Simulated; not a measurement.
# Calculated records

```json
{"subject": "Ir (Fm-3m, 1 atom in the cell): from the cell to its phonons", "lattice_ang": [[-0.0, 1.9151, 1.9151], [1.9151, 0.0, 1.9151], [1.9151, 1.9151, -0.0]], "atoms": [["Ir", 0.0, 0.0, 0.0]], "method": "DFT PBEsol, scalar-relativistic, plane waves, PAW", "program": "unnamed code", "settings_of_one_run": "cutoff 420 eV, 24×24×24 k-mesh, 4×4×4 q-mesh, Methfessel-Paxton occupations, smearing width 0.2 eV", "cost": "3 runs, 4.4 min in all on 4 threads of Arm Neoverse V2, shared host (the runs of this entry)", "notes": "The database entry behind the starting cell differs from later determinations by our own check (0.1 to 0.3 % short, probably kX units). With no gap, or one that is small against the smearing, the frequencies hang on the k mesh and the smearing, most of all near Kohn anomalies. Spin-orbit coupling is left out, which can matter for the heavy elements here. These are harmonic frequencies at zero temperature: anharmonic shifts, linewidths and thermal expansion are left out.", "results": {"space_group_after_relaxation_within_0p01_a": "Fm-3m", "volume_per_atom": "14.0 Å³", "electronic_character": "no gap on this mesh", "lowest_mode_on_the_q_mesh_acoustic_modes_at_gamma_apart": "85.9 cm⁻¹", "highest_frequency_on_the_path_or_at_a_solved_wavevector": "202 cm⁻¹", "zero_point_energy_per_atom": "27.3 meV", "heat_capacity_at_300_k": "23.9 J/(mol atoms K)", "vibrational_entropy_at_300_k": "35.0 J/(mol atoms K)", "debye_temperature_second_moment": "280 K", "imaginary_modes_on_the_4x4x4_q_mesh": "none"}}
```

[Logs are printed without paths, hosts, clocks, repeated set-up lines and the standing remarks that a program may print on its own settings, such as how far it seeks lower states.]

[Hosts, paths, dates, database ids (printed as entryN), source tags and the programs' standing remarks are cut or masked in the printed files.]
